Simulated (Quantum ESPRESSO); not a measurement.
Consider SnSb (Pm-3m).

```xyz
2
Lattice="3.5020 0.0000 0.0000 0.0000 3.5020 0.0000 0.0000 0.0000 3.5020" Properties=species:S:1:pos:R:3 pbc="T T T"
Sb    0.0000    0.0000    0.0000
Sn    1.7510    1.7510    1.7510
```

Absorber: atom 2, with 8 Sb at 3.03 Å and 6 Sn at 3.50 Å (cube and octahedron, as in bcc, site symmetry m-3m). Method: Quantum ESPRESSO XSpectra, PBEsol, excited-electron core hole (neutral cell), 8-atom cell with 6.1 Å between holes, 5×5×5 k points, dipole transitions, Lorentzian half width 4.25 eV (not a setting of the program: the run's 0.4 eV curve was folded afterwards with a further Lorentzian).

Question: Predict the near-edge structure at the Sn K edge.

Main maxima up to 30 eV above the zero (height): 4.1 eV (1.07) and 28.9 eV (1.22). A K edge sees empty p states on the absorber. 

The Sn K spectrum (energy from the energy zero of the input (xe0, at the border of filled and empty states); intensity scaled to a mean of 1 over the first 20 eV; folded afterwards to Lorentzian half width 4.25 eV; the points at xe0, where the cut of filled states can leave a spike, are interpolated):

```csv
E (eV),intensity
-2.0,0.52
-1.0,0.62
0.0,0.75
1.0,0.87
2.0,0.97
3.0,1.04
4.0,1.07
5.0,1.06
6.0,1.02
7.0,0.98
8.0,0.95
9.0,0.94
10.0,0.94
11.0,0.96
12.0,0.98
13.0,1.00
14.0,1.02
15.0,1.03
16.0,1.05
17.0,1.06
18.0,1.07
19.0,1.07
20.0,1.08
21.0,1.09
22.0,1.11
23.0,1.12
24.0,1.14
25.0,1.16
26.0,1.17
27.0,1.20
28.0,1.21
29.0,1.22
30.0,1.21
31.0,1.18
32.0,1.15
```

The holes are only 6.1 Å apart, so the shape is probably not converged with cell size; no larger cell was run here. Lifetime broadening is put in by hand, and intensities beyond about 20 eV depend on it and on the partial waves. The structure is a published determination, not relaxed.

Run times and hardware (PBEsol, SnSb, cutoff 48 Ry), all on 4 MPI ranks of Intel Xeon Platinum 8488C (Sapphire Rapids), shared host:

| program | run | atoms | k-mesh | core hole | wall time |
| --- | --- | --- | --- | --- | --- |
| Quantum ESPRESSO's pw.x | SCF | 2 | 8×8×8 | – | 4.5 s |
| Quantum ESPRESSO's pw.x | SCF | 8 | 5×5×5 | XCH | 23 s |
| Quantum ESPRESSO's xspectra.x | absorption spectrum | 8 | 5×5×5 | XCH | 1.9 min |

Each time is that of one step. Some steps read the files of earlier runs, which need not all be listed here.

[Banner, clock and machine lines of the logs are left out without a mark of their own.]

[Logs are printed without paths, hosts, clocks, repeated set-up lines and the standing remarks that a program may print on its own settings, such as how far it seeks lower states.]

[Hosts, paths, dates, database ids (printed as entryN), source tags and the programs' standing remarks are cut or masked in the printed files.]

[Lists of maxima count a maximum above −3 eV only where it reaches 4 % of the highest in the window and stands out from its surroundings by 2 % of it (1.5 % where it reaches 55 %); shoulders and weaker maxima are passed over, and of the rest the first, up to two pre-edge ones and the few strongest are named.]

[This study's Quantum ESPRESSO runs used version 7.5.]
